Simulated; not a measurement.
# Bands by layer and vacuum level of the (111) face of fcc Pd (6-atom slab), part 3 of 3

How far below the vacuum do the levels of the (111) face of fcc Pd (6-atom slab) lie, and where along the normal do they sit? Spin–orbit coupling is left out of the bands unless a step names it.

DFT, PBEsol, plane-wave PAW, scalar-relativistic; PAW set soft_1.

So far, work function, upper face (eV): step 2 (relaxing the atoms) 5.34; step 3 (bands by layer) 5.37.

### Step 4. Z+1 stand-in on atom 1

System of this step: AgPd23. The cell holds 24 atoms: 1 Ag and 23 Pd. Cell: a = 5.506 Å, b = 5.506 Å, c = 24.238 Å, α = 90.0°, β = 90.0°, γ = 60.0°. It derives from Pd. Regions: L1, 4 atoms (1 Ag and 3 Pd); L2, 4 atoms (4 Pd); L3, 4 atoms (4 Pd); mid, 4 atoms (4 Pd); rest, 8 atoms (8 Pd). Vacuum lies along c.

An atom with a screened core hole acts much like the next element, so total energies with that element on different sites give core-level shifts. The cell is repeated 2×2×1 to part the stand-in from its images.

input.yaml

```yaml
crystal:
  lattice:
    - [5.5055333984, 0.0, 0.0]
    - [2.7527666992, 4.7679317844, 0.0]
    - [0.0, 0.0, 24.2381229898]
  atoms:
    - { symbol: Ag, position: [0.0, 0.0, 0.7299631978] }
    - { symbol: Pd, position: [0.0, 0.5, 0.7299631978] }
    - { symbol: Pd, position: [0.5, 0.0, 0.7299631978] }
    - { symbol: Pd, position: [0.5, 0.5, 0.7299631978] }
    - { symbol: Pd, position: [0.1666666667, 0.1666666667, 0.6377767809] }
    - { symbol: Pd, position: [0.1666666667, 0.6666666667, 0.6377767809] }
    - { symbol: Pd, position: [0.6666666667, 0.1666666667, 0.6377767809] }
    - { symbol: Pd, position: [0.6666666667, 0.6666666667, 0.6377767809] }
    - { symbol: Pd, position: [0.3333333333, 0.3333333333, 0.546365484] }
    - { symbol: Pd, position: [0.3333333333, 0.8333333333, 0.546365484] }
    - { symbol: Pd, position: [0.8333333333, 0.3333333333, 0.546365484] }
    - { symbol: Pd, position: [0.8333333333, 0.8333333333, 0.546365484] }
    - { symbol: Pd, position: [0.0, 0.0, 0.453634516] }
    - { symbol: Pd, position: [0.0, 0.5, 0.453634516] }
    - { symbol: Pd, position: [0.5, 0.0, 0.453634516] }
    - { symbol: Pd, position: [0.5, 0.5, 0.453634516] }
    - { symbol: Pd, position: [0.1666666667, 0.1666666667, 0.3622232191] }
    - { symbol: Pd, position: [0.1666666667, 0.6666666667, 0.3622232191] }
    - { symbol: Pd, position: [0.6666666667, 0.1666666667, 0.3622232191] }
    - { symbol: Pd, position: [0.6666666667, 0.6666666667, 0.3622232191] }
    - { symbol: Pd, position: [0.3333333333, 0.3333333333, 0.2700368022] }
    - { symbol: Pd, position: [0.3333333333, 0.8333333333, 0.2700368022] }
    - { symbol: Pd, position: [0.8333333333, 0.3333333333, 0.2700368022] }
    - { symbol: Pd, position: [0.8333333333, 0.8333333333, 0.2700368022] }
kpoints:
  mp_grid: { grid: [12, 12, 1] }
scf:
  occupations: { method: fermi_dirac, width: 0.05 }
  n_extra_bands: 10
hamiltonian:
  xc: pbesol
  pseudopotentials: { kind: paw, paw: { folder: soft_1 }, xc_functional: pbe }
output:
  forces: true
  write_potential: true
  volumetric_format: []
efield:
  axis: 3
  dipole_correction: true
```

Started as:

```console
$ dft run input.yaml --threads 4 --pin off --max-ram 22528MiB --backend cpu --events-out ev --progress --plain --runs-dir out
```

Numbers of over 12 decimals in the logs are rounded to 6 here.

The log of the run:

```text
[...]
Crystal: 24 atoms, lattice volume = 636.251 Å³
Basis set: ecut = 420 eV, 12483 PW (Γ), exchange–correlation on 80×80×360 points (8 copies of the dense FFT grid, shifted against one another)
Bands: 227, of which v1, the nominal top of the filled ones, is band 217 counted from 1 (216 counted from 0)
Symmetry: 6 space group operations
[...]
k-points: 19 of 144 (time reversal used)
[...]
SCF iter   1: F=—  HF=-166399.171228 eV  |F-HF|=—  |Δ(HF+E_count)|=         —  Δρ=1.31e-1  dr2=1.78e2  ethr=3.10e-3  p=-0.000 e·Å  D=-3.08e-7 V/Å  ΔV_dip=0.00 eV  dr2_dipole=1.07e1  V_vac-E_F(+/−)=2.59/2.59 eV  ⟨swp⟩=5.5  Hψ=15339  notcnv=0
efield: sawtooth ramp at fractional position 0.9500 (placed from the atoms, in the widest stretch of the axis that holds none; the zero of the levels goes with the place), width 0.1000; the density the first Hamiltonian is built on has a dipole p = -0.000 e·Å; the dipole correction subtracts the counter field D = -3.08e-7 V/Å, which shifts the + side's vacuum level by +0.00 eV against the − side's; the planar-averaged density in the ramp window peaks in size at 2.4e-5 e/Å³
[...]
SCF iter   2: F=—  HF=-166410.694834 eV  |F-HF|=—  |Δ(HF+E_count)|=    1.15e1  Δρ=1.59e-1  dr2=1.47e2  ethr=3.10e-3  p=0.024 e·Å  D=6.78e-3 V/Å  ΔV_dip=-0.16 eV  dr2_dipole=2.09e-2  V_vac-E_F(+/−)=4.90/5.07 eV  ⟨swp⟩=3.9  Hψ=12341  notcnv=0
[...]
SCF iter  15: F=-166371.335402 eV  HF=-166371.335402 eV  |F-HF|=3.40e-8  |Δ(HF+E_count)|=   1.34e-9  Δρ=1.45e-6  dr2=3.79e-8  ethr=2.31e-11  p=0.021 e·Å  D=5.92e-3 V/Å  ΔV_dip=-0.14 eV  dr2_dipole=1.74e-11  V_vac-E_F(+/−)=5.23/5.37 eV  ⟨swp⟩=8.0  Hψ=27965  notcnv=0
WARN: efield: at this solve's end the planar-averaged density reaches 1.47e-5 e/Å³ inside the ramp window [0.9087, 0.0913] (bound 1e-5 e/Å³); the window's nearer edge stands 4.33 Å from this solve's nearest atom along the axis. Its work functions, free energy, forces, stress, dipole, levels and responses can be off, and this figure does not tell by how much. A short vacuum, a low `basis.ecutwfc` or `basis.ecutrho_ratio` and negative occupations (`scf.occupations.method`) can put density there. See the manual's quickstart, § The vacuum guard
SCF 1 converged in 15 iterations: F = -166371.335402 eV  dr2 = 3.79e-8
[...]
SCF converged after 15 iterations
Free energy (F): -166371.335402 eV
[...]
Internal energy: -166370.886030 eV  (E = F + TS)
E sigma→0 (E₀):  -166371.110716 eV
Entropy (-TS):   -0.449372 eV (-18.724 meV/atom)
Fermi energy:    8.497172 eV
Dipole field:    D = 0.005924 V/Å  (p = 0.020829 e·Å, saw-weighted, corrected)
Work function:   Φ+ = 5.2304 eV   Φ− = 5.3740 eV
Levels:          The Fermi level and band energies are counted from a zero that moves with the ramp; work functions are not
Vacuum region:   at the solve's end the planar-averaged density reaches 1.47e-5 e/Å³ inside the ramp window [0.9087, 0.0913] (bound 1e-5 e/Å³)
[...]
--- Forces (eV/Å), atoms counted from 1 ---
  atom   1  Ag    -0.00000000     0.00000000     0.62688219
  atom   2  Pd    -0.01819620     0.01050558    -0.06641521
  atom   3  Pd     0.00000000    -0.02101116    -0.06641521
  atom   4  Pd     0.01819620     0.01050558    -0.06641521
  atom   5  Pd     0.09864206     0.05695102    -0.08523987
  atom   6  Pd    -0.00000000    -0.11390204    -0.08523987
  atom   7  Pd    -0.09864206     0.05695102    -0.08523987
  atom   8  Pd     0.00000000     0.00000000     0.03655724
  atom   9  Pd     0.00000000     0.00000000    -0.30268143
  atom  10  Pd    -0.00459774     0.00265451    -0.13414410
  atom  11  Pd     0.00000000    -0.00530901    -0.13414410
  atom  12  Pd     0.00459774     0.00265451    -0.13414410
  atom  13  Pd     0.00000000    -0.00000000     0.15282632
  atom  14  Pd     0.00099287    -0.00057324     0.13190781
  atom  15  Pd    -0.00000000     0.00114647     0.13190781
  atom  16  Pd    -0.00099287    -0.00057324     0.13190781
  atom  17  Pd    -0.00458664    -0.00264810    -0.00765437
  atom  18  Pd    -0.00000000     0.00529620    -0.00765437
  atom  19  Pd     0.00458664    -0.00264810    -0.00765437
  atom  20  Pd    -0.00000000     0.00000000    -0.00245485
  atom  21  Pd    -0.00000000     0.00000000     0.00237180
  atom  22  Pd     0.00182086    -0.00105127    -0.00961089
  atom  23  Pd     0.00000000     0.00210254    -0.00961089
  atom  24  Pd    -0.00182086    -0.00105127    -0.00961089
  max |Σ_I F_I| component: 3.14e-5 eV/Å
--- Band table (eV; the first three rows and the last of 19) ---
  k-point 0: bands = [... 213 lower, 8.6047, 8.6976, 8.7092, 8.7092, 8.8289, 8.8289, 8.8292, 8.9139, ... 6 higher]
  k-point 1: bands = [... 213 lower, 8.5715, 8.6387, 8.6461, 8.6685, 8.7482, 8.7510, 8.7800, 8.8363, ... 6 higher]
  k-point 2: bands = [... 213 lower, 8.5021, 8.5184, 8.5699, 8.6343, 8.6729, 8.6973, 8.7479, 8.7618, ... 6 higher]
  k-point 18: bands = [... 213 lower, 8.2691, 8.2734, 8.2776, 8.2970, 8.3042, 8.3045, 8.3208, 8.3528, ... 6 higher]
```

Elapsed: 3.6 min, on 4 threads of Arm Neoverse V1, shared host; peak memory 4.1 GiB.

Numbers from this step:

| Property | Result |
| --- | --- |
| free energy | -166371.3354 eV |
| energy at zero smearing | -166371.1107 eV |
| smearing term TS | 0.4494 eV |
| Fermi energy | 8.497 eV |
| symmetry operations | 6 |

### Step 5. Z+1 stand-in on atom 5

System of this step: AgPd23. The cell holds 24 atoms: 23 Pd and 1 Ag. Its edges and angles: a = 5.506 Å, b = 5.506 Å, c = 24.238 Å, α = 90.0°, β = 90.0°, γ = 60.0°. It derives from Pd. Regions: L1, 4 atoms (4 Pd); L2, 4 atoms (1 Ag and 3 Pd); L3, 4 atoms (4 Pd); mid, 4 atoms (4 Pd); rest, 8 atoms (8 Pd). Vacuum lies along c.

The same swap on atom 5.

Edit input.yaml of step 4 so:

```diff
@@ -6,3 +6,3 @@
   atoms:
-    - { symbol: Ag, position: [0.0, 0.0, 0.7299631978] }
+    - { symbol: Pd, position: [0.0, 0.0, 0.7299631978] }
     - { symbol: Pd, position: [0.0, 0.5, 0.7299631978] }
@@ -10,3 +10,3 @@
     - { symbol: Pd, position: [0.5, 0.5, 0.7299631978] }
-    - { symbol: Pd, position: [0.1666666667, 0.1666666667, 0.6377767809] }
+    - { symbol: Ag, position: [0.1666666667, 0.1666666667, 0.6377767809] }
     - { symbol: Pd, position: [0.1666666667, 0.6666666667, 0.6377767809] }
```

The log of the run:

```text
[...]
Crystal: 24 atoms, lattice volume = 636.251 Å³
Basis set: ecut = 420 eV, 12483 PW (Γ), exchange–correlation on 80×80×360 points (8 copies of the dense FFT grid, shifted against one another)
Bands: 227, of which v1, the nominal top of the filled ones, is band 217 counted from 1 (216 counted from 0)
Symmetry: 6 space group operations
[...]
k-point 0: bands = [... 213 lower, 8.6373, 8.6660, 8.7877, 8.7882, 8.7882, 8.8038, 8.8038, 8.8175, ... 6 higher]
  k-point 1: bands = [... 213 lower, 8.5920, 8.6183, 8.6849, 8.6948, 8.7142, 8.7362, 8.7456, 8.7604, ... 6 higher]
  k-point 2: bands = [... 213 lower, 8.4980, 8.5057, 8.5709, 8.5921, 8.6414, 8.6439, 8.7057, 8.7471, ... 6 higher]
  k-point 18: bands = [... 213 lower, 8.2126, 8.2290, 8.2318, 8.2346, 8.2384, 8.2801, 8.2921, 8.2929, ... 6 higher]
[key lines of the parts left out:]
SCF converged after 15 iterations
Free energy (F): -166371.125439 eV
Fermi energy:    8.457482 eV
Dipole field:    D = -0.000322 V/Å  (p = -0.001133 e·Å, saw-weighted, corrected)
Work function:   Φ+ = 5.3835 eV   Φ− = 5.3757 eV
```

Wall time 3.3 min (4 threads); peak memory 4.2 GiB; 13 min of CPU time.

This step gave:

| Property | Result |
| --- | --- |
| free energy | -166371.1254 eV |
| energy at zero smearing | -166370.9058 eV |
| smearing term TS | 0.4393 eV |
| Fermi energy | 8.457 eV |

### Step 6. Z+1 stand-in on atom 9

System of this step: AgPd23. The cell holds 24 atoms: 23 Pd and 1 Ag. Cell: a = 5.506 Å, b = 5.506 Å, c = 24.238 Å, α = 90.0°, β = 90.0°, γ = 60.0°. It derives from Pd. Regions: L1, 4 atoms (4 Pd); L2, 4 atoms (4 Pd); L3, 4 atoms (1 Ag and 3 Pd); mid, 4 atoms (4 Pd); rest, 8 atoms (8 Pd). Vacuum lies along c.

The same swap on atom 9.

Edit input.yaml of step 5 so:

```diff
@@ -10,3 +10,3 @@
     - { symbol: Pd, position: [0.5, 0.5, 0.7299631978] }
-    - { symbol: Ag, position: [0.1666666667, 0.1666666667, 0.6377767809] }
+    - { symbol: Pd, position: [0.1666666667, 0.1666666667, 0.6377767809] }
     - { symbol: Pd, position: [0.1666666667, 0.6666666667, 0.6377767809] }
@@ -14,3 +14,3 @@
     - { symbol: Pd, position: [0.6666666667, 0.6666666667, 0.6377767809] }
-    - { symbol: Pd, position: [0.3333333333, 0.3333333333, 0.546365484] }
+    - { symbol: Ag, position: [0.3333333333, 0.3333333333, 0.546365484] }
     - { symbol: Pd, position: [0.3333333333, 0.8333333333, 0.546365484] }
```

The log of the run:

```text
[...]
Crystal: 24 atoms, lattice volume = 636.251 Å³
Basis set: ecut = 420 eV, 12483 PW (Γ), exchange–correlation on 80×80×360 points (8 copies of the dense FFT grid, shifted against one another)
Bands: 227, of which v1, the nominal top of the filled ones, is band 217 counted from 1 (216 counted from 0)
Symmetry: 6 space group operations
[...]
k-point 0: bands = [... 213 lower, 8.6196, 8.6698, 8.7839, 8.7859, 8.7859, 8.8018, 8.8018, 8.8025, ... 6 higher]
  k-point 1: bands = [... 213 lower, 8.5756, 8.6228, 8.6863, 8.6895, 8.7228, 8.7330, 8.7413, 8.7539, ... 6 higher]
  k-point 2: bands = [... 213 lower, 8.4998, 8.5524, 8.5628, 8.5863, 8.6208, 8.6410, 8.7079, 8.7234, ... 6 higher]
  k-point 18: bands = [... 213 lower, 8.2115, 8.2229, 8.2265, 8.2266, 8.2446, 8.2491, 8.2950, 8.3177, ... 6 higher]
[key lines of the parts left out:]
SCF converged after 15 iterations
Free energy (F): -166371.053183 eV
Fermi energy:    8.459593 eV
Dipole field:    D = -0.000443 V/Å  (p = -0.001556 e·Å, saw-weighted, corrected)
Work function:   Φ+ = 5.3856 eV   Φ− = 5.3749 eV
```

It took 3.4 min on 4 threads; peak memory 4.2 GiB.

Numbers from this step:

```yaml
free_energy: -166371.0532 eV
energy_at_zero_smearing: -166370.8357 eV
smearing_term_ts: 0.4351 eV
fermi_energy: 8.460 eV
```

### Step 7. Z+1 stand-in on atom 13

System of this step: AgPd23. The cell holds 24 atoms: 23 Pd and 1 Ag. Its edges and angles: a = 5.506 Å, b = 5.506 Å, c = 24.238 Å, α = 90.0°, β = 90.0°, γ = 60.0°. It derives from Pd. Regions: L1, 4 atoms (4 Pd); L2, 4 atoms (4 Pd); L3, 4 atoms (4 Pd); mid, 4 atoms (1 Ag and 3 Pd); rest, 8 atoms (8 Pd). Vacuum lies along c.

The same swap on atom 13.

Edit input.yaml of step 6 so:

```diff
@@ -14,3 +14,3 @@
     - { symbol: Pd, position: [0.6666666667, 0.6666666667, 0.6377767809] }
-    - { symbol: Ag, position: [0.3333333333, 0.3333333333, 0.546365484] }
+    - { symbol: Pd, position: [0.3333333333, 0.3333333333, 0.546365484] }
     - { symbol: Pd, position: [0.3333333333, 0.8333333333, 0.546365484] }
@@ -18,3 +18,3 @@
     - { symbol: Pd, position: [0.8333333333, 0.8333333333, 0.546365484] }
-    - { symbol: Pd, position: [0.0, 0.0, 0.453634516] }
+    - { symbol: Ag, position: [0.0, 0.0, 0.453634516] }
     - { symbol: Pd, position: [0.0, 0.5, 0.453634516] }
```

The log of the run:

```text
[...]
Crystal: 24 atoms, lattice volume = 636.251 Å³
Basis set: ecut = 420 eV, 12483 PW (Γ), exchange–correlation on 80×80×360 points (8 copies of the dense FFT grid, shifted against one another)
Bands: 227, of which v1, the nominal top of the filled ones, is band 217 counted from 1 (216 counted from 0)
Symmetry: 6 space group operations
[...]
k-point 0: bands = [... 213 lower, 8.6196, 8.6698, 8.7839, 8.7859, 8.7859, 8.8018, 8.8018, 8.8025, ... 6 higher]
  k-point 1: bands = [... 213 lower, 8.5756, 8.6228, 8.6863, 8.6895, 8.7228, 8.7330, 8.7413, 8.7539, ... 6 higher]
  k-point 2: bands = [... 213 lower, 8.4998, 8.5524, 8.5628, 8.5863, 8.6208, 8.6410, 8.7079, 8.7234, ... 6 higher]
  k-point 18: bands = [... 213 lower, 8.2115, 8.2229, 8.2265, 8.2266, 8.2446, 8.2491, 8.2950, 8.3177, ... 6 higher]
[key lines of the parts left out:]
SCF converged after 15 iterations
Free energy (F): -166371.053183 eV
Fermi energy:    8.459587 eV
Dipole field:    D = 0.000414 V/Å  (p = 0.001455 e·Å, saw-weighted, corrected)
Work function:   Φ+ = 5.3752 eV   Φ− = 5.3852 eV
```

It took 3.2 min on 4 threads; peak memory 4.2 GiB.

### Step 8. Shifts from the Z+1 runs

An atom with a screened core hole acts like the next element, so the difference of two such total energies is the shift between the two sites; positive is more bound. Shifts count from the last listed atom of each element.

| atom | region | replaced by | shell meant | free energy (eV) | shift (eV) |
| --- | --- | --- | --- | --- | --- |
| Pd1 | layer 1 | Ag | 3d | -166371.335 | -0.28 |
| Pd5 | layer 2 | Ag | 3d | -166371.125 | -0.07 |
| Pd9 | layer 3 | Ag | 3d | -166371.053 | +0.00 |
| Pd13 | middle | Ag | 3d | -166371.053 | +0.00 |

The stand-in's nearest image is 5.5 Å away. The method gives no absolute levels and the same shift for every shell of an atom. Sites with equal energies can be equivalent by symmetry.

### Step 9. Summary of results

| Property | Result |
| --- | --- |
| work function | 5.37 eV |
| states held at the top | -0.23 eV at Γ (47 % on each face); 0.33 eV at M (50 % on each face); -2.26 eV at K (50 % on each face); -2.27 eV at K (50 % on each face) |
| Pd 4d centre of the filled part above −10 eV, from the plotted curve, layer 1 | -2.10 eV |
| Pd 4d centre of the filled part above −10 eV, from the plotted curve, layer 3 | -2.58 eV |
| Pd 4d centre of the filled part above −10 eV, from the plotted curve, middle | -2.58 eV |
| Pd core shifts among the listed atoms, from the last listed one | -0.28 to +0.00 eV |

In words: The Fermi level of the (111) face of fcc Pd (6-atom slab) lies 5.37 eV below the vacuum. 7 levels of weight over 0.3 between −3.0 and 3.0 eV at the labelled points keep to the outer layers (over 36 % in the top region, under 6 % in the middle), as surface states do (in so thin a slab a quantum-well level with a node in the middle can look the same); of these the nearest to the zero is at -0.23 eV (Γ). Core shifts by the Z+1 route: Pd -0.28 to +0.00 eV. Among the sites run, the most bound Pd 3d level is that of Pd9 (layer 3), tied with Pd13, bonded to 12 Pd; the least bound, 0.28 eV shallower, that of Pd1 (layer 1), bonded to 9 Pd. Small or evenly spaced maxima in the DOS and spectra can be ripples of the k-mesh or the slab's few quantum-well levels. Spin–orbit coupling is left out, which matters for the heavy atoms here. The slab's own atoms span 11.1 Å, so bulk bands appear as a few quantum-well levels, and states of the two faces can mix. The program warns of density or levels in the vacuum in some of these runs, so vacuum levels and energy differences can be a little off.

[Logs are printed without paths, hosts, clocks, repeated set-up lines and the standing remarks that a program may print on its own settings, such as how far it seeks lower states.]

[Hosts, paths, dates, database ids (printed as entryN), source tags and the programs' standing remarks are cut or masked in the printed files.]

[Maps of the electrostatic potential energy from the program leave out the sawtooth potential of an applied field or a dipole correction, so their vacuum need not be flat; work functions include it.]
